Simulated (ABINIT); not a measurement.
# AlN (P6_3mc): G0W0 in ABINIT against the wavefunction cutoff in GW, part 2 of 2

How does the gap of AlN (P6_3mc) converge in the wavefunction cutoff in GW?

ABINIT 10.8.3; PBE and many-body steps on it, plane waves. Known limits of the many-body steps: not at the basis limit.

So far. Step 2 (Screening, 6×6×4 mesh, 75 bands, screening to 163.3 eV): Local fields lower ε∞ by 9 %. Step 5 (18 Ha): The gap on the mesh goes from 4.22 eV to 5.46 eV, a correction of +1.24 eV.

The database entry behind the starting cell differs from later determinations by our own check (inner coordinate u about 0.002 short), so it need not match the best structure at ambient conditions.

## (7) 27 Ha

This step: G0W0 on PBE, plane waves, norm-conserving pseudopotentials.

run.abi reads:

```
acell 3*1.0 Angstrom
rprim 
  3.113000000011 -0.000000000003 0.000000000000
  -1.556500000003 2.695937081992 0.000000000000
  0.000000000000 0.000000000000 4.981000000000
ntypat 2
znucl 13 7
natom 4
typat 1 1 2 2
xred 
  0.333333333333 0.666666666667 0.000000000000
  0.666666666667 0.333333333333 0.500000000000
  0.333333333333 0.666666666667 0.380000000000
  0.666666666667 0.333333333333 0.880000000000
pp_dirpath "pseudos"
pseudos "Al.upf, N.upf"
ecut 36
ngkpt 6 6 4
nshiftk 1
shiftk 0 0 0
kptopt 1
chksymbreak 0
istwfk *1
occopt 1
irdwfk 1
optdriver 4
nband 75
gwcalctyp 0
ecutsigx 27
symsigma 1
nkptgw 1
kptgw 
  0.0000000000 0.0000000000 0.0000000000
bdgw 
  6 10
ecuteps 6
irdscr 1
ppmodel 1
ecutwfn 27
indata_prefix "in"
outdata_prefix "out"
tmpdata_prefix "tmp"
```

Launch:

```bash
$ OMP_NUM_THREADS=1 mpirun -n 4 abinit run.abi > log
```

The log of the run:

```text
.Version 10.8.3 of ABINIT. v10.8.2 released Aug 2026.

 Symmetries : space group P6_3 m c (#186); Bravais hP (primitive hexag.)
[... echo of the input left out ...]
== DATASET  1 ==================================================================
-   mpi_nproc: 4, omp_nthreads: 1 (-1 if OMP is not activated)

--- !DatasetInfo
iteration_state: {dtset: 1, }
dimensions: {natom: 4, nkpt: 21, mband: 75, nsppol: 1, nspinor: 1, nspden: 1, mpw: 1900, }
cutoff_energies: {ecut:  27.0, pawecutdg:  -1.0, }
[...]
8   5.314 -17.083 -21.020   3.304   0.790  -0.266 -17.583  -0.500   4.815
        9   9.535 -12.522  -8.047  -3.521   0.819  -0.221 -11.740   0.781  10.316
       10  11.990 -10.833  -5.799  -4.067   0.828  -0.207 -10.032   0.801  12.791

== END DATASET(S) ==============================================================
================================================================================

 -outvars: echo values of variables after computation  --------
           etotal      0.0000000000E+00
            nband          75
             nkpt          21
          spgroup         186
 [... the other variables as echoed above ...]

 Calculation completed.
```

The job ended after 5.9 s (4 MPI ranks of Intel Xeon Platinum 8375C at 2.90GHz (Ice Lake), shared host; peak memory 0.63 GiB).

Numbers from this step:

* G0W0 gap on the points computed: 5.501 eV
* starting gap on the mesh: 4.220 eV
* k of the valence top: 0, 0, 0
* k of the conduction bottom: 0, 0, 0
* least direct G0W0 gap on the computed points: 5.501 eV

Against the run before, the gap moves by +0.039 eV.

## (8) Screening, 6×6×4 mesh, 75 bands, screening to 163.3 eV

This step: RPA screening on PBE, plane waves, norm-conserving pseudopotentials.

Changes to run.abi since step 7:

```diff
@@ -25,16 +25,8 @@
 irdwfk 1
-optdriver 4
+optdriver 3
 nband 75
-gwcalctyp 0
-ecutsigx 27
-symsigma 1
-nkptgw 1
-kptgw 
-  0.0000000000 0.0000000000 0.0000000000
-bdgw 
-  6 10
 ecuteps 6
-irdscr 1
-ppmodel 1
-ecutwfn 27
+inclvkb 2
+awtr 1
+symchi 1
 indata_prefix "in"
```

The log of the run:

```text
.Version 10.8.3 of ABINIT. v10.8.2 released Aug 2026.

 Symmetries : space group P6_3 m c (#186); Bravais hP (primitive hexag.)
[... echo of the input left out ...]
== DATASET  1 ==================================================================
-   mpi_nproc: 4, omp_nthreads: 1 (-1 if OMP is not activated)

--- !DatasetInfo
iteration_state: {dtset: 1, }
dimensions: {natom: 4, nkpt: 21, mband: 75, nsppol: 1, nspinor: 1, nspden: 1, mpw: 2934, }
cutoff_energies: {ecut:  36.0, pawecutdg:  -1.0, }
[...]
--------------------------------------------------------------------------------
[... chi0 elements left out ...]
 For q-point:  0.000010 0.000020 0.000030
  dielectric constant =   4.2133
  dielectric constant without local fields =   4.6391

  Average fulfillment of the sum rule on Im[epsilon] for q-point    1 :     72.61  [%]
[... wings left out ...]
  q-point number  2        q = ( 0.166667, 0.000000, 0.000000) [r.l.u.]
--------------------------------------------------------------------------------
[... chi0 elements left out ...]
  Average fulfillment of the sum rule on Im[epsilon] for q-point    2 :     84.90  [%]

 [... 19 further q-points ...]
```

It took 68 s on 4 MPI ranks; peak memory 0.92 GiB.

Numbers from this step:

```yaml
eps_infinity_with_local_fields_on_this_mesh_along_the_program_s_q_direction: 4.213
the_same_without_local_fields: 4.639
plasma_frequency: 22.97 eV
plane_waves_in_the_screening_matrix: 197
```

## (9) 36 Ha

This step: G0W0 on PBE, plane waves, norm-conserving pseudopotentials.

Changes to run.abi since step 8:

```diff
@@ -25,8 +25,15 @@
 irdwfk 1
-optdriver 3
+optdriver 4
 nband 75
+gwcalctyp 0
+ecutsigx 36
+symsigma 1
+nkptgw 1
+kptgw 
+  0.0000000000 0.0000000000 0.0000000000
+bdgw 
+  6 10
 ecuteps 6
-inclvkb 2
-awtr 1
-symchi 1
+irdscr 1
+ppmodel 1
 indata_prefix "in"
```

The log of the run:

```text
.Version 10.8.3 of ABINIT. v10.8.2 released Aug 2026.

 Symmetries : space group P6_3 m c (#186); Bravais hP (primitive hexag.)
[... echo of the input left out ...]
== DATASET  1 ==================================================================
-   mpi_nproc: 4, omp_nthreads: 1 (-1 if OMP is not activated)

--- !DatasetInfo
iteration_state: {dtset: 1, }
dimensions: {natom: 4, nkpt: 21, mband: 75, nsppol: 1, nspinor: 1, nspden: 1, mpw: 2934, }
cutoff_energies: {ecut:  36.0, pawecutdg:  -1.0, }
[...]
8   5.314 -17.078 -21.024   3.304   0.790  -0.266 -17.585  -0.508   4.807
        9   9.535 -12.527  -8.048  -3.521   0.819  -0.221 -11.742   0.785  10.320
       10  11.990 -10.836  -5.799  -4.067   0.828  -0.207 -10.033   0.803  12.793

== END DATASET(S) ==============================================================
================================================================================

 -outvars: echo values of variables after computation  --------
           etotal      0.0000000000E+00
            nband          75
             nkpt          21
          spgroup         186
 [... the other variables as echoed above ...]

 Calculation completed.
```

The job ended after 7.8 s (4 MPI ranks; peak memory 0.8 GiB; 30 s of CPU time).

Numbers from this step:

| Quantity | Value |
| --- | --- |
| G0W0 gap on the points computed | 5.513 eV |
| starting gap on the mesh | 4.220 eV |
| k of the valence top | 0, 0, 0 |
| k of the conduction bottom | 0, 0, 0 |
| least direct G0W0 gap on the computed points | 5.513 eV |

Against the run before, the gap moves by +0.012 eV.

## (10) The runs together

Times are wall times on 4 MPI ranks of Intel Xeon Platinum 8375C at 2.90GHz (Ice Lake), shared host, good to a factor of about two. A run's time includes the screening step that it read.

| run | mesh | bands | screening cutoff (eV) | DFT gap (eV) | gap on the mesh (eV) | direct (eV) | ε∞ used | time |
| --- | --- | --- | --- | --- | --- | --- | --- | --- |
| 10.8 Ha | 6×6×4 | 75 | 163.3 | 4.220 | 5.324 | 5.324 | 4.35 | 53 s |
| 18 Ha | 6×6×4 | 75 | 163.3 | 4.220 | 5.462 | 5.462 | 4.25 | 42 s |
| 27 Ha | 6×6×4 | 75 | 163.3 | 4.220 | 5.501 | 5.501 | 4.22 | 74 s |
| 36 Ha | 6×6×4 | 75 | 163.3 | 4.220 | 5.513 | 5.513 | 4.21 | 76 s |

## (11) Results

```json
{
  "10.8 Ha": "5.324 eV",
  "18 Ha": "5.462 eV",
  "27 Ha": "5.501 eV",
  "36 Ha": "5.513 eV",
  "known limits": "not at the basis limit"
}
```

The setting moved: wavefunction cutoff in GW. From 10.8 Ha to 36 Ha the gap moves by +0.19 eV. The last step still moves it by +0.012 eV. Bands and screening cutoff are coupled, so a series along one setting does not show full convergence. The exchange cutoff follows the wavefunction cutoff here. Bands and cutoff are finite, so the gap is not at the basis limit. The miss can reach some tenths of an eV and take either sign; the mesh is an error of its own. In the G0W0 runs levels were corrected at 1 k point alone, so a gap called «on the mesh» is the least over those, and an edge elsewhere would be missed.

[Paths, hosts, dates, memory and timing lines, banners, echoed tables and standing remarks are left out of the program output.]

[Logs are printed without paths, hosts, clocks, repeated set-up lines and the standing remarks that a program may print on its own settings, such as how far it seeks lower states.]

[Runs of the session that timed out or met a known fault of the program may be left out.]

[Hosts, paths, dates, database ids (printed as entryN), source tags and the programs' standing remarks are cut or masked in the printed files.]

[G0W0 gaps are taken among the corrected bands and points alone; a level outside them can change the order at an edge.]

[Where the unnamed code stands beside ABINIT at settings called matched, ABINIT's density can come from a denser mesh and the files from another edition; pairs whose starting gaps differed by over 0.03 eV were left out, so agreement reads better than it is.]
